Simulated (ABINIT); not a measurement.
# GaP (F-43m): G0W0 with and without spin-orbit coupling

Is the spin-orbit change of the gap of GaP (F-43m) the same in DFT and in GW?

Method: PBE and many-body steps on it, plane waves, in ABINIT 10.8.3.

**What was measured.**

- Gap 2.25 ± 0.04 eV: optical gap from Tauc plot (fundamental, indirect); spectroscopic ellipsometry, Tauc-Lorentz fit and Tauc plot; 300 K; film (GaP layer on Si reference sample) on Si (“Assessment of GaPSb/Si tandem material association properties for photoelectrochemical cells”, 2020, arxiv:2002.02774).

## (1) Set-up

The structure is cubic, space group F-43m (No. 216). The conventional cell has a = 5.450 Å, b = 5.450 Å, c = 5.450 Å, α = 90.00°, β = 90.00°, γ = 90.00°. Nearest to Ga lie 4 P at 2.36 Å. Nearest to P lie 4 Ga at 2.36 Å. Farther neighbours are not listed.

Coordinates:

```cif
data_structure
_symmetry_space_group_name_H-M 'F-43m'
_symmetry_Int_Tables_number 216
_cell_length_a 5.4505
_cell_length_b 5.4505
_cell_length_c 5.4505
_cell_angle_alpha 90.000
_cell_angle_beta 90.000
_cell_angle_gamma 90.000
_cell_volume 161.92
loop_
_atom_site_label
_atom_site_type_symbol
_atom_site_symmetry_multiplicity
_atom_site_Wyckoff_symbol
_atom_site_fract_x
_atom_site_fract_y
_atom_site_fract_z
_atom_site_occupancy
Ga1 Ga 4 a 0.00000 0.00000 0.00000 1
P1 P 4 d 0.25000 0.25000 0.75000 1
```

The cell and positions come from the Crystallography Open Database and are kept as given unless a step says otherwise.

## (2) Empty states on the mesh, 4×4×4 mesh, 99 bands

This step: ABINIT 10.8.3; DFT, PBE, plane waves, norm-conserving pseudopotentials.

The sums over transitions need many empty states on a uniform mesh; this step solves for them.

The input, run.abi:

```
acell 3*1.0 Angstrom
rprim 
  0.000000000000 2.725250000000 2.725250000000
  2.725250000000 0.000000000000 2.725250000000
  2.725250000000 2.725250000000 0.000000000000
ntypat 2
znucl 31 15
natom 2
typat 1 2
xred 
  0.000000000000 0.000000000000 0.000000000000
  0.250000000000 0.250000000000 0.250000000000
pp_dirpath "pseudos"
pseudos "Ga.upf, P.upf"
ecut 45
ngkpt 4 4 4
nshiftk 1
shiftk 0 0 0
kptopt 1
chksymbreak 0
iscf -2
irdden 1
istwfk *1
nband 99
nbdbuf 8
tolwfr 1e-09
nstep 60
prtvol 0
indata_prefix "in"
outdata_prefix "out"
tmpdata_prefix "tmp"
```

On the command line:

```console
$ OMP_NUM_THREADS=1 mpirun -n 8 abinit run.abi > log
```

Numbers of over 12 decimals in the logs are rounded to 6 here.

Log:

```text
.Version 10.8.3 of ABINIT. v10.8.2 released Aug 2026.

 Symmetries : space group F-4 3 m (#216); Bravais cF (face-center cubic)
[... echo of the input left out ...]
== DATASET  1 ==================================================================
-   mpi_nproc: 8, omp_nthreads: 1 (-1 if OMP is not activated)

--- !DatasetInfo
iteration_state: {dtset: 1, }
dimensions: {natom: 2, nkpt: 8, mband: 99, nsppol: 1, nspinor: 1, nspden: 1, mpw: 3972, }
cutoff_energies: {ecut:  45.0, pawecutdg:  -1.0, }
[...]
3.01934    3.01934    3.22076    3.22076    3.22076    3.22822    3.22822    3.22822
   3.29955    3.29955    3.30109    3.30109    3.30109    3.31155    3.38573    3.38573
   3.38576    3.43295    3.43590
 prteigrs : prtvol=0 or 1, do not print more k-points.

== END DATASET(S) ==============================================================
================================================================================

 -outvars: echo values of variables after computation  --------
            nband          99
             nkpt           8
          spgroup         216
 [... the other variables as echoed above ...]

 Calculation completed.
```

The job ended after 12 s (8 MPI ranks of Arm Neoverse V2, shared host; peak memory 0.57 GiB).

Numbers from this step:

* gap: 1.653 eV
* k of the valence top: 0, 0, 0
* k of the conduction bottom: 0.5, 0.5, 0
* least direct gap: 1.809 eV
* k points computed: 8
* lowest point of the top converged band, above the valence top: 78.6020 eV

On this mesh the gap is 1.653 eV.

The density comes from a self-consistent run that is not shown.

## (3) Screening, 4×4×4 mesh, 91 bands, screening to 149.7 eV

The RPA dielectric matrix is built and inverted for each q.

This step: RPA screening on PBE, plane waves, norm-conserving pseudopotentials.

run.abi: that of step 2 with these lines changed.

```diff
@@ -20,10 +20,11 @@
 chksymbreak 0
-iscf -2
-irdden 1
 istwfk *1
-nband 99
-nbdbuf 8
-tolwfr 1e-09
-nstep 60
-prtvol 0
+occopt 1
+irdwfk 1
+optdriver 3
+nband 91
+ecuteps 5.5
+inclvkb 0
+awtr 1
+symchi 1
 indata_prefix "in"
```

Log:

```text
.Version 10.8.3 of ABINIT. v10.8.2 released Aug 2026.

 Symmetries : space group F-4 3 m (#216); Bravais cF (face-center cubic)
[... echo of the input left out ...]
== DATASET  1 ==================================================================
-   mpi_nproc: 8, omp_nthreads: 1 (-1 if OMP is not activated)

--- !DatasetInfo
iteration_state: {dtset: 1, }
dimensions: {natom: 2, nkpt: 8, mband: 91, nsppol: 1, nspinor: 1, nspden: 1, mpw: 3972, }
cutoff_energies: {ecut:  45.0, pawecutdg:  -1.0, }
electrons: {nelect:   2.60000000E+01, charge:   0.00000000E+00, occopt:   1.00000000E+00, tsmear:   1.00000000E-02, }

 SCREENING: Calculation of the susceptibility and dielectric matrices

 Based on a program developped by R.W. Godby, V. Olevano, G. Onida, and L. Reining.
 Incorporated in ABINIT by V. Olevano, G.-M. Rignanese, and M. Torrent.
.Using double precision arithmetic ; gwpc =  8

[... cell and pseudopotentials left out ...]
--------------------------------------------------------------------------------

 ==== K-mesh for the wavefunctions ====
 Number of points in the irreducible wedge :     8
[... list of points left out ...]
 Together with 24 symmetry operations and time-reversal symmetry
 yields    64 points in the full Brillouin Zone.

 ==== Q-mesh for the screening function ====
 Number of points in the irreducible wedge :     8
[... list of points left out ...]
 Together with 24 symmetry operations and time-reversal symmetry
 yields    64 points in the full Brillouin Zone.

 setmesh: FFT mesh size selected  =    30x   30x   30
          total number of points  =        27000

 vcoul_init : cutoff-mode = AUXILIARY_FUNCTION
 q-points for optical limit:   1
     1)      0.000010    0.000020    0.000030

- screening: taking advantage of time-reversal symmetry
- Maximum band index for partially occupied states nbvw = 13
- Remaining bands to be divided among processors   nbcw = 78
- Number of bands treated by each node ~9

 Number of electrons calculated from density =   26.0000; Expected =   26.0000
 average of density, n =  0.095176
 r_s =    1.3587
 omega_plasma =   29.7591 [eV]

 calculating chi0 at frequencies [eV] :
  1    0.000000E+00    0.000000E+00
  2    0.000000E+00    2.975908E+01

--------------------------------------------------------------------------------
  q-point number  1        q = ( 0.000000, 0.000000, 0.000000) [r.l.u.]
--------------------------------------------------------------------------------
[... chi0 elements left out ...]
 For q-point:  0.000010 0.000020 0.000030
  dielectric constant =  21.2589
  dielectric constant without local fields =  23.1817

  Average fulfillment of the sum rule on Im[epsilon] for q-point    1 :     41.37  [%]
[... wings left out ...]
  q-point number  2        q = ( 0.250000, 0.000000, 0.000000) [r.l.u.]
--------------------------------------------------------------------------------
[... chi0 elements left out ...]
  Average fulfillment of the sum rule on Im[epsilon] for q-point    2 :     47.75  [%]

 [... 6 further q-points ...]
```

Elapsed: 10 s, on 8 MPI ranks; peak memory 1.3 GiB; 81 s of CPU time.

Numbers from this step:

```
ε∞ with local fields, on this mesh, along the program's q direction : 21.26
the same without local fields                                       : 23.18
plasma frequency                                                    : 29.76 eV
plane waves in the screening matrix                                 : 169
```

Local fields lower ε∞ by 8 %. On a Γ-centred mesh this coarse the value itself is usually too large, while a short band sum pulls it down.

## (4) Scalar-relativistic

The self-energy is evaluated for the states that the input lists, and the levels follow from it, in one-shot runs by the linearised quasiparticle equation.

This step: G0W0 on PBE, plane waves, norm-conserving pseudopotentials.

run.abi: that of step 3 with these lines changed.

```diff
@@ -23,8 +23,17 @@
 irdwfk 1
-optdriver 3
+optdriver 4
 nband 91
+gwcalctyp 0
+ecutsigx 45
+symsigma 1
+nkptgw 2
+kptgw 
+  0.0000000000 0.0000000000 0.0000000000
+  0.5000000000 0.5000000000 0.0000000000
+bdgw 
+  11 17
+  12 15
 ecuteps 5.5
-inclvkb 0
-awtr 1
-symchi 1
+irdscr 1
+ppmodel 1
 indata_prefix "in"
```

Log:

```text
.Version 10.8.3 of ABINIT. v10.8.2 released Aug 2026.

 Symmetries : space group F-4 3 m (#216); Bravais cF (face-center cubic)
[... echo of the input left out ...]
== DATASET  1 ==================================================================
-   mpi_nproc: 8, omp_nthreads: 1 (-1 if OMP is not activated)

--- !DatasetInfo
iteration_state: {dtset: 1, }
dimensions: {natom: 2, nkpt: 8, mband: 91, nsppol: 1, nspinor: 1, nspden: 1, mpw: 3972, }
cutoff_energies: {ecut:  45.0, pawecutdg:  -1.0, }
electrons: {nelect:   2.60000000E+01, charge:   0.00000000E+00, occopt:   1.00000000E+00, tsmear:   1.00000000E-02, }

 SIGMA: Calculation of the GW corrections

 Based on a program developped by R.W. Godby, V. Olevano, G. Onida, and L. Reining.
 Incorporated in ABINIT by V. Olevano, G.-M. Rignanese, and M. Torrent.
.Using double precision arithmetic ; gwpc =  8

[... cell and pseudopotentials left out ...]
--------------------------------------------------------------------------------

 ==== K-mesh for the wavefunctions ====
 Number of points in the irreducible wedge :     8
[... list of points left out ...]
 Together with 24 symmetry operations and time-reversal symmetry
 yields    64 points in the full Brillouin Zone.

 ==== Q-mesh for screening function ====
 Number of points in the irreducible wedge :     8
[... list of points left out ...]
 Together with 24 symmetry operations and time-reversal symmetry
 yields    64 points in the full Brillouin Zone.

 vcoul_init : cutoff-mode = AUXILIARY_FUNCTION
 q-points for optical limit:   1
     1)      0.000010    0.000020    0.000030
 setmesh: FFT mesh size selected  =    45x   45x   45
          total number of points  =        91125

 Number of electrons calculated from density =   26.0000; Expected =   26.0000
 average of density, n =  0.095176
 r_s =    1.3587
 omega_plasma =   29.7591 [eV]

 === KS Band Gaps ===
  >>>> For spin  1
   Minimum direct gap =   1.8094 [eV], located at k-point      :   0.0000  0.0000  0.0000
   Fundamental gap    =   1.6525 [eV], Top of valence bands at :   0.0000  0.0000  0.0000
                                       Bottom of conduction at :   0.5000  0.5000  0.0000
 SIGMA fundamental parameters:
 PLASMON POLE MODEL  1
 number of plane-waves for SigmaX                 3839
 number of plane-waves for SigmaC and W            169
 number of plane-waves for wavefunctions          3839
 number of bands                                    91
 number of independent spin polarizations            1
 number of spinorial components                      1
 number of k-points in IBZ                           8
 number of q-points in IBZ                           8
 number of symmetry operations                      24
 number of k-points in BZ                           64
 number of q-points in BZ                           64
 number of frequencies for dSigma/dE                 9
 frequency step for dSigma/dE [eV]                0.25
 number of omega for Sigma on real axis              0
 max omega for Sigma on real axis  [eV]           0.00
 zcut for avoiding poles [eV]                     0.10

 EPSILON^-1 parameters (SCR file):
 dimension of the eps^-1 matrix on file            169
 dimension of the eps^-1 matrix used               169
 number of plane-waves for wavefunctions          3839
 number of bands                                    91
 number of q-points in IBZ                           8
 number of frequencies                               2
 number of real frequencies                          1
 number of imag frequencies                          1

 matrix elements of self-energy operator (all in [eV])

 Perturbative Calculation

--- !SelfEnergy_ee
iteration_state: {dtset: 1, }
kpoint     : [   0.000,    0.000,    0.000, ]
spin       : 1
KS_gap     :    1.809
QP_gap     :    2.660
Delta_QP_KS:    0.851
data: !SigmaeeData |
     Band     E0 <VxcDFT>   SigX SigC(E0)      Z dSigC/dE  Sig(E)    E-E0       E
       11   5.227 -13.290 -15.271   1.268   0.788  -0.268 -13.853  -0.562   4.665
       12   5.227 -13.290 -15.271   1.268   0.788  -0.268 -13.853  -0.562   4.665
       13   5.227 -13.290 -15.271   1.268   0.788  -0.268 -13.853  -0.562   4.665
       14   7.037 -12.704  -8.093  -4.249   0.796  -0.257 -12.416   0.288   7.325
       15   9.112 -11.361  -6.717  -4.263   0.801  -0.248 -11.056   0.305   9.417
       16   9.112 -11.361  -6.717  -4.263   0.801  -0.248 -11.056   0.305   9.417
       17   9.112 -11.361  -6.717  -4.263   0.801  -0.248 -11.056   0.305   9.417

--- !SelfEnergy_ee
iteration_state: {dtset: 1, }
kpoint     : [   0.500,    0.500,    0.000, ]
spin       : 1
KS_gap     :    4.338
QP_gap     :    4.993
Delta_QP_KS:    0.655
data: !SigmaeeData |
     Band     E0 <VxcDFT>   SigX SigC(E0)      Z dSigC/dE  Sig(E)    E-E0       E
       12   2.542 -11.795 -14.741   2.069   0.780  -0.283 -12.478  -0.684   1.859
       13   2.542 -11.795 -14.741   2.069   0.780  -0.283 -12.478  -0.684   1.859
       14   6.880  -9.776  -5.923  -3.888   0.813  -0.230  -9.805  -0.029   6.851
       15   7.048 -10.956  -6.909  -3.901   0.807  -0.240 -10.838   0.118   7.166

== END DATASET(S) ==============================================================
================================================================================

 -outvars: echo values of variables after computation  --------
           etotal      0.0000000000E+00
            nband          91
             nkpt           8
          spgroup         216
 [... the other variables as echoed above ...]

 Calculation completed.
```

Elapsed: 4.2 s, on 8 MPI ranks; peak memory 1.2 GiB.

Numbers from this step:

```
G0W0 gap on the points computed              : 2.186 eV
starting gap on the mesh                     : 1.653 eV
k of the valence top                         : 0, 0, 0
k of the conduction bottom                   : 0.5, 0.5, 0
Z at the valence top                         : 0.788
Z at the conduction bottom                   : 0.813
least direct G0W0 gap on the computed points : 2.66 eV
```

The gap on the mesh goes from 1.65 eV to 2.19 eV, a correction of +0.53 eV.

## (5) Empty states on the mesh, 4×4×4 mesh, 200 bands

This step: DFT, PBE with spin-orbit coupling, plane waves, norm-conserving pseudopotentials.

run.abi: that of step 4 with these lines changed.

```diff
@@ -15,2 +15,3 @@
 ecut 45
+nspinor 2
 ngkpt 4 4 4
@@ -20,20 +21,10 @@
 chksymbreak 0
+iscf -2
+irdden 1
 istwfk *1
-occopt 1
-irdwfk 1
-optdriver 4
-nband 91
-gwcalctyp 0
-ecutsigx 45
-symsigma 1
-nkptgw 2
-kptgw 
-  0.0000000000 0.0000000000 0.0000000000
-  0.5000000000 0.5000000000 0.0000000000
-bdgw 
-  11 17
-  12 15
-ecuteps 5.5
-irdscr 1
-ppmodel 1
+nband 200
+nbdbuf 18
+tolwfr 1e-09
+nstep 60
+prtvol 0
 indata_prefix "in"
```

Log:

```text
.Version 10.8.3 of ABINIT. v10.8.2 released Aug 2026.

 Symmetries : space group F-4 3 m (#216); Bravais cF (face-center cubic)
[... echo of the input left out ...]
== DATASET  1 ==================================================================
-   mpi_nproc: 8, omp_nthreads: 1 (-1 if OMP is not activated)

--- !DatasetInfo
iteration_state: {dtset: 1, }
dimensions: {natom: 2, nkpt: 8, mband: 200, nsppol: 1, nspinor: 2, nspden: 1, mpw: 3972, }
cutoff_energies: {ecut:  45.0, pawecutdg:  -1.0, }
[...]
3.30149    3.30149    3.31152    3.31152    3.38519    3.38519    3.38598    3.38598
   3.38599    3.38600    3.43232    3.43290    3.43306    3.43551    3.43795    3.43951
 prteigrs : prtvol=0 or 1, do not print more k-points.

== END DATASET(S) ==============================================================
================================================================================

 -outvars: echo values of variables after computation  --------
            nband         200
             nkpt           8
          spgroup         216
 [... the other variables as echoed above ...]

 Calculation completed.
```

Run time: 66 s. Hardware: 8 MPI ranks; peak memory 0.88 GiB; 8.7 min of CPU time.

This step gave:

```
gap                                                           : 1.624 eV
k of the valence top                                          : 0, 0, 0
k of the conduction bottom                                    : 0.5, 0.5, 0
least direct gap                                              : 1.783 eV
k points computed                                             : 8
lowest point of the top converged band, above the valence top : 78.5443 eV
```

On this mesh the gap is 1.624 eV.

The density comes from a self-consistent run that is not shown, made with spin-orbit coupling and fully relativistic files.

## (6) Screening, 4×4×4 mesh, 182 bands, screening to 149.7 eV

This step: RPA screening on PBE with spin-orbit coupling, plane waves, norm-conserving pseudopotentials.

run.abi: that of step 5 with these lines changed.

```diff
@@ -21,10 +21,11 @@
 chksymbreak 0
-iscf -2
-irdden 1
 istwfk *1
-nband 200
-nbdbuf 18
-tolwfr 1e-09
-nstep 60
-prtvol 0
+occopt 1
+irdwfk 1
+optdriver 3
+nband 182
+ecuteps 5.5
+inclvkb 0
+awtr 1
+symchi 1
 indata_prefix "in"
```

Log:

```text
.Version 10.8.3 of ABINIT. v10.8.2 released Aug 2026.

 Symmetries : space group F-4 3 m (#216); Bravais cF (face-center cubic)
[... echo of the input left out ...]
== DATASET  1 ==================================================================
-   mpi_nproc: 8, omp_nthreads: 1 (-1 if OMP is not activated)

--- !DatasetInfo
iteration_state: {dtset: 1, }
dimensions: {natom: 2, nkpt: 8, mband: 182, nsppol: 1, nspinor: 2, nspden: 1, mpw: 3972, }
cutoff_energies: {ecut:  45.0, pawecutdg:  -1.0, }
electrons: {nelect:   2.60000000E+01, charge:   0.00000000E+00, occopt:   1.00000000E+00, tsmear:   1.00000000E-02, }

 SCREENING: Calculation of the susceptibility and dielectric matrices

 Based on a program developped by R.W. Godby, V. Olevano, G. Onida, and L. Reining.
 Incorporated in ABINIT by V. Olevano, G.-M. Rignanese, and M. Torrent.
.Using double precision arithmetic ; gwpc =  8

[... cell and pseudopotentials left out ...]
--------------------------------------------------------------------------------

 ==== K-mesh for the wavefunctions ====
 Number of points in the irreducible wedge :     8
[... list of points left out ...]
 Together with 24 symmetry operations and time-reversal symmetry
 yields    64 points in the full Brillouin Zone.

 ==== Q-mesh for the screening function ====
 Number of points in the irreducible wedge :     8
[... list of points left out ...]
 Together with 24 symmetry operations and time-reversal symmetry
 yields    64 points in the full Brillouin Zone.

 setmesh: FFT mesh size selected  =    30x   30x   30
          total number of points  =        27000

 vcoul_init : cutoff-mode = AUXILIARY_FUNCTION
 q-points for optical limit:   1
     1)      0.000010    0.000020    0.000030

- screening: taking advantage of time-reversal symmetry
- Maximum band index for partially occupied states nbvw = 26
- Remaining bands to be divided among processors   nbcw = 156
- Number of bands treated by each node ~19

 Number of electrons calculated from density =   26.0000; Expected =   26.0000
 average of density, n =  0.095176
 r_s =    1.3587
 omega_plasma =   29.7591 [eV]

 calculating chi0 at frequencies [eV] :
  1    0.000000E+00    0.000000E+00
  2    0.000000E+00    2.975908E+01

--------------------------------------------------------------------------------
  q-point number  1        q = ( 0.000000, 0.000000, 0.000000) [r.l.u.]
--------------------------------------------------------------------------------
[... chi0 elements left out ...]
 For q-point:  0.000010 0.000020 0.000030
  dielectric constant =  21.2614
  dielectric constant without local fields =  23.1840

  Average fulfillment of the sum rule on Im[epsilon] for q-point    1 :     41.37  [%]
[... wings left out ...]
  q-point number  2        q = ( 0.250000, 0.000000, 0.000000) [r.l.u.]
--------------------------------------------------------------------------------
[... chi0 elements left out ...]
  Average fulfillment of the sum rule on Im[epsilon] for q-point    2 :     47.81  [%]

 [... 6 further q-points ...]
```

Run time: 90 s. Hardware: 8 MPI ranks; peak memory 3.4 GiB; 12 min of CPU time.

This step gave:

```
ε∞ with local fields, on this mesh, along the program's q direction : 21.26
the same without local fields                                       : 23.18
plasma frequency                                                    : 29.76 eV
plane waves in the screening matrix                                 : 169
```

[end of part 1 of 2]

[Paths, hosts, dates, memory and timing lines, banners, echoed tables and standing remarks are left out of the program output.]

[Logs are printed without paths, hosts, clocks, repeated set-up lines and the standing remarks that a program may print on its own settings, such as how far it seeks lower states.]

[Runs of the session that timed out or met a known fault of the program may be left out.]

[Hosts, paths, dates, database ids (printed as entryN), source tags and the programs' standing remarks are cut or masked in the printed files.]

[G0W0 gaps are taken among the corrected bands and points alone; a level outside them can change the order at an edge.]

[Where the unnamed code stands beside ABINIT at settings called matched, ABINIT's density can come from a denser mesh and the files from another edition; pairs whose starting gaps differed by over 0.03 eV were left out, so agreement reads better than it is.]
